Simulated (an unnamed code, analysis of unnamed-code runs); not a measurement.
Records of electronic-structure calculations.

## Migration in BaZrO3 (Pm-3m): V_O hop (3.0 Å), charge +2

The cell holds 79 atoms: 16 Ba, 16 Zr and 47 O. Its edges and angles: a = 11.825 Å, b = 11.825 Å, c = 11.825 Å, α = 60.0°, β = 60.0°, γ = 60.0°. It derives from BaZrO3 (space group Pm-3m). Nearest the centre at fractional (0.375, 0.375, 0.500): O40 at 1.38 Å, Zr4 at 1.63 Å, O66 at 2.43 Å, O18 at 2.43 Å, Ba70 at 2.63 Å, Ba12 at 2.64 Å, O26 at 3.19 Å, O36 at 3.21 Å. The cell carries charge +2.

- method: plane-wave PAW DFT, PBEsol; relaxation of all atoms of a defect supercell at fixed charge in a uniform background (and 1 further level or step)
- program: unnamed code
- settings of one run: cutoff 420 eV, 1×1×1 k-mesh, hop length ideal 2.95616 Å
- cost: 3 runs, 67 min in all on 4 threads of Arm Neoverse N1, shared host (the runs of this entry)
- notes: The cell carries charge +2 in a uniform background. One k-point samples the zone, so gaps and level spacings can miss the band edges. Keep in mind: one k-point off the zone centre stands for the whole zone; spin–orbit coupling, which can matter with heavy atoms, is left out.
- barrier forward: 0.61 eV
- barrier backward: 0.61 eV
- end less start: 0.00 eV
- hop length: 2.64 Å
- band iterations, as the log counts them: 23

The top of the band lies 0.61 eV above the start and 0.61 eV above the end. With an assumed prefactor of 1e13 per second it gives one hop a second along this one path at about 240 K; whether such hops link up through the crystal wasn't checked.

[Hosts, paths, dates, database ids (printed as entryN), source tags and the programs' standing remarks are cut or masked in the printed files.]
